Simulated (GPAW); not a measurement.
## O K-edge XANES of Rb2O (R-3m)

Aim: the near-edge shape at the O K edge of Rb2O (R-3m), and what the core hole does to it.

Method: X-ray absorption from dipole matrix elements to empty bands, plane-wave PAW LDA, in GPAW 26.7.0.

Most raw output is cut from this account.

### Step 1. Set-up

The structure is trigonal, space group R-3m (No. 166). Conventional cell: a = 4.325 Å, b = 4.325 Å, c = 17.817 Å, α = 90.00°, β = 90.00°, γ = 120.00°. Nearest to Rb lie 3 O at 2.80 Å. Nearest to O lie 6 Rb at 2.80 Å. Farther neighbours and most contacts between anions are not listed.

Coordinates:

```
Rb O
1.0
     2.16249    1.24851    5.93899
    -2.16249    1.24851    5.93899
     0.00000   -2.49703    5.93899
Rb O
2 1
Direct
  0.73820 0.73820 0.73820
  0.26180 0.26180 0.26180
  0.00000 0.00000 0.00000
```

### Step 2. Ground state of the crystal

A plain self-consistent run shows whether there is a gap, which decides the set-up of the core-hole run.

scf.py reads:

```python
import numpy as np
from ase import Atoms
from ase.parallel import parprint, paropen
from gpaw import GPAW, PW, FermiDirac, Mixer, MixerDif, setup_paths
from gpaw.test import gen
setup_paths.insert(0, '.')
gen('O', name='nch1s', xcname='LDA', corehole=(1, 0, 0), write_xml=True)
from gpaw.mpi import world
world.barrier()

atoms = Atoms('Rb2O',
    cell=[[2.16248784, 1.24851294, 5.93898765],
     [-2.16248784, 1.24851294, 5.93898765],
     [0, -2.49702588, 5.93898765]],
    scaled_positions=[[0.738199, 0.738199, 0.738199],
     [0.261801, 0.261801, 0.261801],
     [0, 0, 0]],
    pbc=True)
atoms.calc = calc = GPAW(legacy_gpaw=True, mode=PW(500, force_complex_dtype=True), xc='LDA', setups={2: 'nch1s'},
    kpts={'size': (7, 7, 7), 'gamma': True}, occupations=FermiDirac(0.05),
    charge=0, mixer=Mixer(0.1, 5, 50), maxiter=150,
    convergence={'density': 0.0001, 'eigenstates': 1e-6}, txt='scf.txt')
energy = atoms.get_potential_energy() + calc.get_reference_energy()
ef = calc.get_fermi_level()
out = dict(energy=energy, fermi=ef, forces=atoms.get_forces().tolist())
parprint(f'all-electron energy {energy:.4f} eV, Fermi level {ef:.4f} eV')
ev = np.array([[calc.get_eigenvalues(k, s) for k in range(len(calc.get_ibz_k_points()))] for s in range(calc.get_number_of_spins())])
out['homo'], out['lumo'], out['counts'] = ev[ev < ef].max(), ev[ev > ef].min(), sorted(set((ev < ef).sum((0, 2)).tolist()))
out['filled'] = (ev[:, 0] < ef).sum(1).tolist()
import json
with paropen('out.json', 'w') as f:
    json.dump(out, f)
```

Started as:

```bash
OMP_NUM_THREADS=1 mpirun -n 2 gpaw python scf.py
```

It took 81 s on 2 MPI ranks of Arm Neoverse V2, shared host; peak memory 0.25 GiB.

The mesh shows a gap of 0.37 eV, so the hole is first treated in a charged cell, without the excited electron.

### Step 3. Spectrum without a core hole, O atom 3

Without a hole the spectrum is the empty density of states of the right symmetry on the absorber, weighted by matrix elements. It needs only the small cell and serves as the baseline. The data set with a hole of occupation 0 only carries the core orbital.

The absorber has 6 Rb at 2.80 Å (distorted octahedral, site symmetry -3m).

xas.py reads:

```python
import numpy as np
from ase import Atoms
from ase.parallel import parprint, paropen
from gpaw import GPAW, PW, FermiDirac, Mixer, MixerDif, setup_paths
from gpaw.test import gen
setup_paths.insert(0, '.')
gen('O', name='nch1s', xcname='LDA', corehole=(1, 0, 0), write_xml=True)
from gpaw.mpi import world
world.barrier()

atoms = Atoms('Rb2O',
    cell=[[2.16248784, 1.24851294, 5.93898765],
     [-2.16248784, 1.24851294, 5.93898765],
     [0, -2.49702588, 5.93898765]],
    scaled_positions=[[0.738199, 0.738199, 0.738199],
     [0.261801, 0.261801, 0.261801],
     [0, 0, 0]],
    pbc=True)
atoms.calc = calc = GPAW(legacy_gpaw=True, mode=PW(500, force_complex_dtype=True), xc='LDA', setups={2: 'nch1s'},
    kpts={'size': (7, 7, 7), 'gamma': True}, occupations=FermiDirac(0.02),
    charge=0, mixer=Mixer(0.1, 5, 50), maxiter=150,
    convergence={'density': 0.0001, 'eigenstates': 1e-6}, txt='scf.txt')
energy = atoms.get_potential_energy() + calc.get_reference_energy()
ef = calc.get_fermi_level()
out = dict(energy=energy, fermi=ef, forces=atoms.get_forces().tolist())
parprint(f'all-electron energy {energy:.4f} eV, Fermi level {ef:.4f} eV')
ev = np.array([[calc.get_eigenvalues(k, s) for k in range(len(calc.get_ibz_k_points()))] for s in range(calc.get_number_of_spins())])
out['homo'], out['lumo'], out['counts'] = ev[ev < ef].max(), ev[ev > ef].min(), sorted(set((ev < ef).sum((0, 2)).tolist()))
out['filled'] = (ev[:, 0] < ef).sum(1).tolist()

from ase.units import Ha
from gpaw.xas import dipole_matrix_elements
nb = int(calc.get_number_of_electrons() / 2) + 60
top, nb = nb, nb + 8 + nb // 12
nscf = calc.fixed_density(kpts={'size': (4, 4, 4), 'gamma': True}, nbands=nb,
    convergence={'bands': top, 'eigenstates': 1e-5}, maxiter=60, txt='nscf.txt')
cell = atoms.cell.array
ops = [cell.T @ U.T @ np.linalg.inv(cell.T) for U in nscf.wfs.kd.symmetry.op_scc]
filled = [12]  # bands filled in the ground state, by spin
E = np.arange(-25, 34, 0.1)
fwhm = np.interp(E, [4, 25], [0.9, 3.5])
Y, X, zero, highest = 0, 0, 1e9, 1e9
for spin in range(nscf.get_number_of_spins()):
    wfs = nscf.wfs
    A = dipole_matrix_elements(wfs.setups[2])
    eps = np.zeros((wfs.kd.nibzkpts, nb))
    d = np.zeros((3, A.shape[1], wfs.kd.nibzkpts, nb), complex)
    for kpt in wfs.kpt_u:
        if kpt.s == spin and 2 in kpt.P_ani:
            eps[kpt.k] = kpt.eps_n * Ha
            d[:, :, kpt.k] = (kpt.weight * wfs.nspins / 2) ** 0.5 * np.inner(A, kpt.P_ani[2])
    world.sum(eps)
    world.sum(d)
    T = np.einsum('amkn,bmkn->abkn', d, d.conj()).real
    T = sum(np.einsum('ai,ijkn,bj->abkn', R, T, R) for R in ops) / len(ops)
    empty = np.ones_like(eps, bool) & (np.arange(nb) >= filled[spin])
    zero, highest = min(zero, eps[empty].min()), min(highest, eps[:, top - 1].min())
    lines = [(eps, T, empty)] if spin == 0 else lines + [(eps, T, empty)]
for eps, T, empty in lines:
    f = np.einsum('aakn->akn', T).reshape(3, -1)
    x = eps.ravel() - zero
    w = np.interp(x, E, fwhm) / 2.35482
    g = np.exp(-0.5 * ((E[:, None] - x) / w) ** 2) / (w * (2 * np.pi) ** 0.5)
    Y = Y + (f * empty.ravel()) @ g.T
    X = X + (f * ~empty.ravel()) @ g.T
out.update(E=E.round(2).tolist(), xas=Y.tolist(), xes=X.tolist(), zero=zero, valid=highest - zero, nk=len(eps), nb=nb)
for i in range(0, len(E), 10):
    parprint(f'{E[i]:7.2f}', *(f'{v:10.3e}' for v in Y[:, i]))
import json
with paropen('out.json', 'w') as f:
    json.dump(out, f)
```

Started as:

```bash
OMP_NUM_THREADS=1 mpirun -n 2 gpaw python xas.py
```

Wall time 2.2 min (2 MPI ranks); peak memory 0.34 GiB; 4.4 min of CPU time.

The O K spectrum, O atom 3, no core hole (energy from the lowest empty level; intensity scaled to a mean of 1 over the first 20 eV; polarised curves are means over the symmetry-equivalent atoms):

```
E (eV)  isotropic  ε ⊥ c  ε ∥ c
  -2.0       0.00   0.00   0.00
  -1.0       0.00   0.00   0.00
   0.0       0.02   0.00   0.05
   1.0       0.68   0.64   0.75
   2.0       0.92   0.82   1.12
   3.0       0.55   0.49   0.68
   4.0       1.11   0.43   2.46
   5.0       1.14   1.00   1.40
   6.0       1.13   1.35   0.69
   7.0       1.17   1.21   1.10
   8.0       1.89   1.99   1.69
   9.0       1.65   1.69   1.58
  10.0       1.18   1.28   0.97
  11.0       1.19   1.23   1.13
  12.0       1.23   1.27   1.16
  13.0       0.86   0.94   0.72
  14.0       0.90   0.96   0.79
  15.0       0.98   1.05   0.85
  16.0       0.73   0.74   0.70
  17.0       0.60   0.52   0.77
  18.0       0.72   0.61   0.95
  19.0       0.83   0.78   0.94
  20.0       0.87   0.85   0.89
  21.0       0.84   0.83   0.88
  22.0       0.78   0.75   0.84
  23.0       0.73   0.71   0.78
  24.0       0.76   0.76   0.77
  25.0       0.82   0.83   0.79
  26.0       0.83   0.88   0.74
  27.0       0.83   0.91   0.67
  28.0       0.83   0.90   0.69
  29.0       0.82   0.84   0.77
  30.0       0.81   0.80   0.84
  31.0       0.83   0.80   0.88
  32.0       0.83   0.82   0.86
```

Main maxima below 24 eV (height): 1.5 eV (1.12), 4.2 eV (1.14), 5.5 eV (1.36), 8.3 eV (1.94), 11.6 eV (1.29) and 14.7 eV (1.00). A K edge sees empty p states on the absorber.

The same matrix elements for filled bands give the O K emission of O atom 3 (ground-state approximation; energy from the lowest empty level, largest value 1):

```
E (eV)  emission
-24.00      0.00
-23.25      0.00
-22.50      0.00
-21.75      0.00
-21.00      0.00
-20.25      0.00
-19.50      0.00
-18.75      0.00
-18.00      0.00
-17.25      0.00
-16.50      0.00
-15.75      0.00
-15.00      0.00
-14.25      0.00
-13.50      0.00
-12.75      0.00
-12.00      0.00
-11.25      0.00
-10.50      0.00
 -9.75      0.00
 -9.00      0.00
 -8.25      0.00
 -7.50      0.00
 -6.75      0.00
 -6.00      0.00
 -5.25      0.00
 -4.50      0.00
 -3.75      0.00
 -3.00      0.00
 -2.25      0.00
 -1.50      0.15
 -0.75      0.93
  0.00      0.34
  0.75      0.01
  1.50      0.00
  2.25      0.00
  3.00      0.00
```

Emission maxima: -0.6 eV (1.00).

### Step 4. Reference energy of the supercell

The photon energy needs a difference of total energies, so the cell and mesh of the coming hole run are first run without a hole.

Changes to scf.py since step 2:

```diff
@@ -10,12 +10,18 @@
 
-atoms = Atoms('Rb2O',
-    cell=[[2.16248784, 1.24851294, 5.93898765],
-     [-2.16248784, 1.24851294, 5.93898765],
-     [0, -2.49702588, 5.93898765]],
-    scaled_positions=[[0.738199, 0.738199, 0.738199],
-     [0.261801, 0.261801, 0.261801],
-     [0, 0, 0]],
+atoms = Atoms('Rb6O3',
+    cell=[[0, 2.49702588, -5.93898765],
+     [6.48746353, 3.74553881, 0],
+     [6.48746353, -3.74553881, 0]],
+    scaled_positions=[[0.785403, 0.738199, 0.261801],
+     [0.785403, 0.07153233, 0.59513433],
+     [0.785403, 0.40486567, 0.92846767],
+     [0.214597, 0.261801, 0.738199],
+     [0.214597, 0.59513433, 0.07153233],
+     [0.214597, 0.92846767, 0.40486567],
+     [0, 0, 0],
+     [0, 0.33333333, 0.33333333],
+     [0, 0.66666667, 0.66666667]],
     pbc=True)
-atoms.calc = calc = GPAW(legacy_gpaw=True, mode=PW(500, force_complex_dtype=True), xc='LDA', setups={2: 'nch1s'},
-    kpts={'size': (7, 7, 7), 'gamma': True}, occupations=FermiDirac(0.05),
+atoms.calc = calc = GPAW(legacy_gpaw=True, mode=PW(500, force_complex_dtype=True), xc='LDA', setups={6: 'nch1s'},
+    kpts={'size': (2, 2, 2), 'gamma': True}, occupations=FermiDirac(0.02),
     charge=0, mixer=Mixer(0.1, 5, 50), maxiter=150,
```

Started as:

```bash
OMP_NUM_THREADS=1 mpirun -n 2 gpaw python scf.py
```

Run time: 35 s. Hardware: 2 MPI ranks; peak memory 0.28 GiB; 69 s of CPU time.

Reference energy: -492155.885 eV with the cores included.

### Step 5. Spectrum with FCH, O atom 3

The holes are 6.4 Å apart. In GPAW the data set carries the hole's charge, so charge=0 means a charged cell and charge=-1 a neutral one. The excited electron is left out and a uniform background balances the charge. After the field has converged, empty bands are computed with the density fixed and the dipole matrix elements are summed.

Changes to xas.py since step 3:

```diff
@@ -6,3 +6,3 @@
 setup_paths.insert(0, '.')
-gen('O', name='nch1s', xcname='LDA', corehole=(1, 0, 0), write_xml=True)
+gen('O', name='fch1s', xcname='LDA', corehole=(1, 0, 1), write_xml=True)
 from gpaw.mpi import world
@@ -10,12 +10,18 @@
 
-atoms = Atoms('Rb2O',
-    cell=[[2.16248784, 1.24851294, 5.93898765],
-     [-2.16248784, 1.24851294, 5.93898765],
-     [0, -2.49702588, 5.93898765]],
-    scaled_positions=[[0.738199, 0.738199, 0.738199],
-     [0.261801, 0.261801, 0.261801],
-     [0, 0, 0]],
+atoms = Atoms('Rb6O3',
+    cell=[[0, 2.49702588, -5.93898765],
+     [6.48746353, 3.74553881, 0],
+     [6.48746353, -3.74553881, 0]],
+    scaled_positions=[[0.785403, 0.738199, 0.261801],
+     [0.785403, 0.07153233, 0.59513433],
+     [0.785403, 0.40486567, 0.92846767],
+     [0.214597, 0.261801, 0.738199],
+     [0.214597, 0.59513433, 0.07153233],
+     [0.214597, 0.92846767, 0.40486567],
+     [0, 0, 0],
+     [0, 0.33333333, 0.33333333],
+     [0, 0.66666667, 0.66666667]],
     pbc=True)
-atoms.calc = calc = GPAW(legacy_gpaw=True, mode=PW(500, force_complex_dtype=True), xc='LDA', setups={2: 'nch1s'},
-    kpts={'size': (7, 7, 7), 'gamma': True}, occupations=FermiDirac(0.02),
+atoms.calc = calc = GPAW(legacy_gpaw=True, mode=PW(500, force_complex_dtype=True), xc='LDA', setups={6: 'fch1s'},
+    kpts={'size': (2, 2, 2), 'gamma': True}, occupations=FermiDirac(0.02),
     charge=0, mixer=Mixer(0.1, 5, 50), maxiter=150,
@@ -32,5 +38,5 @@
 from gpaw.xas import dipole_matrix_elements
-nb = int(calc.get_number_of_electrons() / 2) + 60
+nb = int(calc.get_number_of_electrons() / 2) + 174
 top, nb = nb, nb + 8 + nb // 12
-nscf = calc.fixed_density(kpts={'size': (4, 4, 4), 'gamma': True}, nbands=nb,
+nscf = calc.fixed_density(kpts={'size': (3, 3, 3), 'gamma': True}, nbands=nb,
     convergence={'bands': top, 'eigenstates': 1e-5}, maxiter=60, txt='nscf.txt')
@@ -38,4 +44,4 @@
 ops = [cell.T @ U.T @ np.linalg.inv(cell.T) for U in nscf.wfs.kd.symmetry.op_scc]
-filled = [12]  # bands filled in the ground state, by spin
-E = np.arange(-25, 34, 0.1)
+filled = [36]  # bands filled in the ground state, by spin
+E = np.arange(-6, 34, 0.1)
 fwhm = np.interp(E, [4, 25], [0.9, 3.5])
@@ -44,3 +50,3 @@
     wfs = nscf.wfs
-    A = dipole_matrix_elements(wfs.setups[2])
+    A = dipole_matrix_elements(wfs.setups[6])
     eps = np.zeros((wfs.kd.nibzkpts, nb))
@@ -48,5 +54,5 @@
     for kpt in wfs.kpt_u:
-        if kpt.s == spin and 2 in kpt.P_ani:
+        if kpt.s == spin and 6 in kpt.P_ani:
             eps[kpt.k] = kpt.eps_n * Ha
-            d[:, :, kpt.k] = (kpt.weight * wfs.nspins / 2) ** 0.5 * np.inner(A, kpt.P_ani[2])
+            d[:, :, kpt.k] = (kpt.weight * wfs.nspins / 2) ** 0.5 * np.inner(A, kpt.P_ani[6])
     world.sum(eps)
```

Started as:

```bash
OMP_NUM_THREADS=1 mpirun -n 2 gpaw python xas.py
```

Elapsed: 3.7 min, on 2 MPI ranks; peak memory 0.54 GiB.

The O K spectrum, O atom 3, full core hole (charged cell) (energy from the lowest empty level; intensity scaled to a mean of 1 over the first 20 eV; polarised curves are means over the symmetry-equivalent atoms):

```
E (eV)  isotropic  ε ⊥ c  ε ∥ c
 -2.00       0.00   0.00   0.00
 -1.25       0.00   0.00   0.00
 -0.50       0.00   0.00   0.00
  0.25       0.03   0.03   0.03
  1.00       0.22   0.15   0.37
  1.75       0.46   0.39   0.60
  2.50       0.34   0.30   0.42
  3.25       0.82   0.46   1.53
  4.00       0.86   0.46   1.64
  4.75       1.29   1.36   1.16
  5.50       1.44   1.80   0.73
  6.25       1.18   1.32   0.91
  7.00       1.76   1.87   1.53
  7.75       2.01   2.15   1.73
  8.50       1.69   1.72   1.62
  9.25       1.20   1.24   1.11
 10.00       1.01   1.09   0.85
 10.75       1.15   1.20   1.04
 11.50       1.25   1.27   1.21
 12.25       1.07   1.09   1.03
 13.00       0.87   0.89   0.83
 13.75       0.88   0.93   0.77
 14.50       0.92   0.98   0.80
 15.25       0.86   0.85   0.88
 16.00       0.78   0.69   0.97
 16.75       0.79   0.66   1.07
 17.50       0.87   0.73   1.15
 18.25       0.95   0.85   1.16
 19.00       1.01   0.98   1.08
 19.75       1.05   1.07   1.01
 20.50       1.06   1.09   1.01
 21.25       1.03   1.03   1.05
 22.00       0.99   0.95   1.06
 22.75       0.95   0.92   1.01
 23.50       0.94   0.94   0.94
 24.25       0.95   1.00   0.87
 25.00       0.98   1.06   0.83
 25.75       1.03   1.12   0.85
 26.50       1.06   1.15   0.90
 27.25       1.07   1.13   0.95
 28.00       1.05   1.08   1.00
 28.75       1.03   1.03   1.03
 29.50       1.01   0.99   1.06
 30.25       1.01   0.98   1.06
 31.00       0.99   0.96   1.04
 31.75       0.94   0.92   0.97
```

Main maxima below 24 eV (height): 1.8 eV (0.46), 3.6 eV (0.94), 5.2 eV (1.55), 7.7 eV (2.01), 11.4 eV (1.25), 14.4 eV (0.92) and 20.3 eV (1.06). 

The hole costs E(hole) − E(ground) = 527.93 eV, and the lowest empty level of the hole cell on the spectrum's mesh lies at 2.87 eV, which puts the zero at 530.79 eV. One term is added: -8.83 eV, since the hole is spin-paired here and a spin-polarised one costs that much less in the free atom (computed apart). The photon energy is then 521.96 eV. The functional and the charged cell's background leave an error in such absolute values: in the free atom LDA prices this hole 4.1 eV below PBE (computed apart), and PBE is itself good to a few eV.

### Step 6. Excitation energy, O atom 3

With the excited electron kept in the cell the system stays neutral, and the energy difference is an excitation energy by itself. In a small cell that electron takes up a good share of the lowest empty band, or all of one, which shifts the value from the true onset.

Changed against the first core-hole run: core hole to XCH, with the smearing that suits a partly filled band.

Changes to scf.py since step 4:

```diff
@@ -6,3 +6,3 @@
 setup_paths.insert(0, '.')
-gen('O', name='nch1s', xcname='LDA', corehole=(1, 0, 0), write_xml=True)
+gen('O', name='fch1s', xcname='LDA', corehole=(1, 0, 1), write_xml=True)
 from gpaw.mpi import world
@@ -24,5 +24,5 @@
     pbc=True)
-atoms.calc = calc = GPAW(legacy_gpaw=True, mode=PW(500, force_complex_dtype=True), xc='LDA', setups={6: 'nch1s'},
-    kpts={'size': (2, 2, 2), 'gamma': True}, occupations=FermiDirac(0.02),
-    charge=0, mixer=Mixer(0.1, 5, 50), maxiter=150,
+atoms.calc = calc = GPAW(legacy_gpaw=True, mode=PW(500, force_complex_dtype=True), xc='LDA', setups={6: 'fch1s'},
+    kpts={'size': (2, 2, 2), 'gamma': True}, occupations=FermiDirac(0.04),
+    charge=-1, mixer=Mixer(0.1, 5, 50), maxiter=150,
     convergence={'density': 0.0001, 'eigenstates': 1e-6}, txt='scf.txt')
```

Started as:

```bash
OMP_NUM_THREADS=1 mpirun -n 2 gpaw python scf.py
```

Wall time 23 s (2 MPI ranks); peak memory 0.28 GiB.

The total-energy difference is 531.63 eV. With the free-atom term of -8.83 eV for this edge, the photon energy is 522.80 eV.

### Step 7. Cell without a hole, the energy reference

The cell and mesh change for the next run, so it gets a reference energy of its own.

scf.py reads:

```python
import numpy as np
from ase import Atoms
from ase.parallel import parprint, paropen
from gpaw import GPAW, PW, FermiDirac, Mixer, MixerDif, setup_paths
from gpaw.test import gen
setup_paths.insert(0, '.')
gen('O', name='nch1s', xcname='LDA', corehole=(1, 0, 0), write_xml=True)
from gpaw.mpi import world
world.barrier()

atoms = Atoms('Rb2O',
    cell=[[-4.32497569, 0, 0],
     [2.16248784, -3.74553881, 0],
     [2.16248784, 1.24851294, 5.93898765]],
    scaled_positions=[[0.476398, 0.738199, 0.214597],
     [0.523602, 0.261801, 0.785403],
     [0, 0, 0]],
    pbc=True)
atoms.calc = calc = GPAW(legacy_gpaw=True, mode=PW(500, force_complex_dtype=True), xc='LDA', setups={2: 'nch1s'},
    kpts={'size': (4, 4, 4), 'gamma': True}, occupations=FermiDirac(0.02),
    charge=0, mixer=Mixer(0.1, 5, 50), maxiter=150,
    convergence={'density': 0.0001, 'eigenstates': 1e-6}, txt='scf.txt')
energy = atoms.get_potential_energy() + calc.get_reference_energy()
ef = calc.get_fermi_level()
out = dict(energy=energy, fermi=ef, forces=atoms.get_forces().tolist())
parprint(f'all-electron energy {energy:.4f} eV, Fermi level {ef:.4f} eV')
ev = np.array([[calc.get_eigenvalues(k, s) for k in range(len(calc.get_ibz_k_points()))] for s in range(calc.get_number_of_spins())])
out['homo'], out['lumo'], out['counts'] = ev[ev < ef].max(), ev[ev > ef].min(), sorted(set((ev < ef).sum((0, 2)).tolist()))
out['filled'] = (ev[:, 0] < ef).sum(1).tolist()
import json
with paropen('out.json', 'w') as f:
    json.dump(out, f)
```

The job ended after 17 s (2 MPI ranks; peak memory 0.19 GiB).

(Continued in part 2 of 2.)

[Logs are printed without paths, hosts, clocks, repeated set-up lines and the standing remarks that a program may print on its own settings, such as how far it seeks lower states.]

[Hosts, paths, dates, database ids (printed as entryN), source tags and the programs' standing remarks are cut or masked in the printed files.]

[Lists of maxima count a maximum above −3 eV only where it reaches 4 % of the highest in the window and stands out from its surroundings by 2 % of it (1.5 % where it reaches 55 %); shoulders and weaker maxima are passed over, and of the rest the first, up to two pre-edge ones and the few strongest are named.]
